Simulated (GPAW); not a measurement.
**Energy-loss spectra of BaTiO3 at finite momentum**

What would EELS show for BaTiO3 at finite q?

Program: GPAW 26.7.0. Level of theory: DFT, LDA, plane-wave PAW (GPAW data sets), scalar-relativistic, RPA, finite momentum transfer. Results are calculated unless marked as measured.

## Step 1: Set-up

It takes space group Pm-3m (No. 221, cubic). The conventional cell has a = 4.006 Å, b = 4.006 Å, c = 4.006 Å, α = 90.00°, β = 90.00°, γ = 90.00°. Ba has 12 O at 2.83 Å nearest. Nearest to Ti lie 6 O at 2.00 Å. O has 2 Ti at 2.00 Å and 4 Ba at 2.83 Å nearest. Farther neighbours and most contacts between anions are not listed.

Coordinates:

```xyz
5
Lattice="4.0060 0.0000 0.0000 0.0000 4.0060 0.0000 0.0000 0.0000 4.0060" Properties=species:S:1:pos:R:3 pbc="T T T"
Ba    2.0030    2.0030    2.0030
Ti    0.0000    0.0000    0.0000
O     0.0000    0.0000    2.0030
O     0.0000    2.0030    0.0000
O     2.0030    0.0000    0.0000
```

## Step 2: Bands for the response

At the fixed density, many empty bands are solved on the mesh of the response, since the spectrum sums over them.

This step: DFT, LDA, plane-wave PAW (GPAW data sets), scalar-relativistic, bands at fixed density (GPAW 26.7.0).

The input, nscf.py:

```python
from ase.dft.bandgap import bandgap
from gpaw import GPAW, FermiDirac

calc = GPAW('gs.gpw').fixed_density(kpts={'size': (8, 8, 8), 'gamma': True}, nbands=74, convergence={'bands': 68},
                                    occupations=FermiDirac(0.001), txt='nscf.txt')
print('gap (eV)', bandgap(calc, output=None)[0])
print('direct gap (eV)', bandgap(calc, direct=True, output=None)[0])
print('top band over the Fermi level (eV)', min(calc.get_eigenvalues(kpt=k)[67] for k in range(len(calc.get_ibz_k_points()))) - calc.get_fermi_level())
calc.write('full.gpw', mode='all')
```

Run with:

```sh
OMP_NUM_THREADS=1 python nscf.py
```

Numbers of over 12 decimals in the logs are rounded to 6 here.

The log of the run:

```text
Diagonalizing LCAO Hamiltonian
Converting LCAO to pw mode
convergence criteria:
- Maximum integral of absolute [eigenst]ate change: 4e-08 eV^2 / valence electron
maximum number of iterations: 150

SCF iterations
|iter     |      energy | eigst |  dens |
|iter:   1||             | +3.53 |       |
|iter:   2||             | +2.37 |       |
|iter:   3||             | +1.31 |       |
[...]
|iter:  17||             | -6.88 |       |
|iter:  18||             | -7.27 |       |
|iter:  19||             | -7.65c|       |
SCF steps: 19
  __  _  _
 | _ |_)|_||  |
 |__||  | ||/\| - 26.7.0

Versions:
  Python: 3.12.14
  ASE:    3.29.0
  Numpy:  2.5.5
  Scipy:  1.18.1
  Libxc:  7.0.0

Input parameters:
  mode=PW(ecut=500.0),
  convergence={'bands': 68},
  gpts=array([21, 21, 21]),
  kpts=MonkhorstPack(size=(8, 8, 8), gamma=True),
  maxiter=150,
  nbands=74,
  occupations=Occupations(name='fermi-dirac', width=0.001, fixmagmom=False),
  parallel={},
  xc=XC(name='LDA')

--- standard output ---
gap (eV) 1.692037
direct gap (eV) 1.825307
top band over the Fermi level (eV) 37.722449
```

The job ended after 2.4 min (1 thread of Arm Neoverse V1, shared host; peak memory 0.25 GiB).

Numbers from this step:

| Item | Value |
| --- | --- |
| gap on the k-mesh | 1.692 eV |
| direct gap on the mesh | 1.825 eV |

## Step 3: Loss at finite momentum

At finite momentum transfer the loss function −Im 1/ε shows plasmons and single-particle transitions.

This step: DFT, LDA, plane-wave PAW (GPAW data sets), scalar-relativistic, RPA, finite momentum transfer (GPAW 26.7.0).

The input, eels.py:

```python
import numpy as np
from gpaw.response.df import DielectricFunction

df = DielectricFunction('full.gpw', frequencies={'type': 'nonlinear', 'domega0': 0.03, 'omega2': 8},
                        ecut=50,
                        eta=0.15,
                        nbands=68,
                        txt='df.txt')
for i, q_c in enumerate([[0.1250000000, 0.0000000000, 0.0000000000], [0.2500000000, 0.0000000000, 0.0000000000], [0.3750000000, 0.0000000000, 0.0000000000]]):
    df.get_eels_spectrum(xc='RPA', q_c=np.array(q_c), filename=f'eels_{i}.csv')
```

Run with:

```sh
OMP_NUM_THREADS=1 python eels.py
```

The log of the run:

```text
Using integrator: PointIntegrator
NonLinearFrequencyDescriptor(from 0.000 to 99.342 eV, 540 points)
Nonperiodic BCs:  [False False False]
Using integrator: PointIntegrator
NonLinearFrequencyDescriptor(from 0.000 to 99.342 eV, 540 points)
Nonperiodic BCs:  [False False False]

Calculating chi0 body with:
    Ground state adapter containing:
    Number of spins: 1
    Number of kpoints: 512
    Number of irreducible kpoints: 35
    Number of completely occupied states: 20
    Number of partially occupied states: 20

    Linear response parametrization:
    q_c: [0.125, 0.0, 0.0]
    Number of frequency points: 540
    Planewave cutoff: 50.0
    Number of bands: 68
    Number of planewaves: 53
    Broadening (eta): 0.15

Integrating chi0 body.

Symmetries of q_c:
    Direct symmetries (Uq -> q): 8
    Indirect symmetries (TUq -> q): 0
In total 8 allowed symmetries.

120 groups of equivalent kpoints. 76.5625% reduction.

Integral kind: spectral function
```

The job ended after 75 s (1 thread; peak memory 0.36 GiB).

This step gave:

- centre of weight of the strongest loss peak in the window: 27.21 eV

The loss function −Im 1/ε(q,E) has structure finer than the step of the table below, so its rows give means over 1 eV, whole bins alone (the curve runs from 0 to 36 eV). Peaks (eV: height): q = 0.20 Å⁻¹ 13.1: 0.966, 26.4: 2.29, 28.9: 1.71; q = 0.39 Å⁻¹ 13.0: 0.879, 26.4: 2.04, 28.9: 1.66; q = 0.59 Å⁻¹ 13.1: 0.808, 26.4: 1.68, 28.9: 1.47.

The momentum lies along (1.00, 0.00, 0.00). The loss function −Im 1/ε(q,E) by energy loss; means over each step:

| energy loss (eV) | q = 0.20 Å⁻¹ | q = 0.39 Å⁻¹ | q = 0.59 Å⁻¹ |
| --- | --- | --- | --- |
| 1 | 0.00215 | 0.00181 | 0.00152 |
| 2 | 0.0120 | 0.00721 | 0.00451 |
| 3 | 0.0438 | 0.0363 | 0.0270 |
| 4 | 0.104 | 0.118 | 0.109 |
| 5 | 0.177 | 0.163 | 0.149 |
| 6 | 0.132 | 0.114 | 0.106 |
| 7 | 0.138 | 0.0831 | 0.0720 |
| 8 | 0.158 | 0.130 | 0.0867 |
| 9 | 0.216 | 0.182 | 0.141 |
| 10 | 0.263 | 0.254 | 0.223 |
| 11 | 0.356 | 0.342 | 0.322 |
| 12 | 0.562 | 0.547 | 0.498 |
| 13 | 0.876 | 0.833 | 0.776 |
| 14 | 0.564 | 0.543 | 0.492 |
| 15 | 0.413 | 0.383 | 0.330 |
| 16 | 0.374 | 0.377 | 0.355 |
| 17 | 0.354 | 0.305 | 0.252 |
| 18 | 0.381 | 0.365 | 0.331 |
| 19 | 0.377 | 0.382 | 0.366 |
| 20 | 0.303 | 0.307 | 0.315 |
| 21 | 0.305 | 0.286 | 0.283 |
| 22 | 0.415 | 0.441 | 0.482 |
| 23 | 0.587 | 0.643 | 0.688 |
| 24 | 1.18 | 1.14 | 1.07 |
| 25 | 1.26 | 1.16 | 1.06 |
| 26 | 1.70 | 1.63 | 1.45 |
| 27 | 1.54 | 1.38 | 1.17 |
| 28 | 1.32 | 1.24 | 1.13 |
| 29 | 1.59 | 1.51 | 1.38 |
| 30 | 1.20 | 1.21 | 1.18 |
| 31 | 1.21 | 1.21 | 1.19 |
| 32 | 1.06 | 1.10 | 1.12 |
| 33 | 0.903 | 0.936 | 0.955 |
| 34 | 0.773 | 0.815 | 0.867 |
| 35 | 0.622 | 0.623 | 0.706 |

## Step 4: Outcome

- centre of weight of the strongest loss peak in the window (loss at finite momentum, q = 0.20 per Å): 27.2 eV

**Reading.** At q = 0.20 Å⁻¹ the loss function has distinct maxima near 24.2 eV, 26.5 eV, 28.9 eV and 30.8 eV. Heights and fine structure depend on the k-mesh and the broadening typed. Spin-orbit coupling is left out although heavy atoms are present. The window ends at 36 eV, and stronger loss can lie above it. Excitons are missing, and the LDA gap shifts the onset of loss.

[Machine, clock and banner lines and Python warnings are left out of the logs.]

[Logs are printed without paths, hosts, clocks, repeated set-up lines and the standing remarks that a program may print on its own settings, such as how far it seeks lower states.]

[Hosts, paths, dates, database ids (printed as entryN), source tags and the programs' standing remarks are cut or masked in the printed files.]
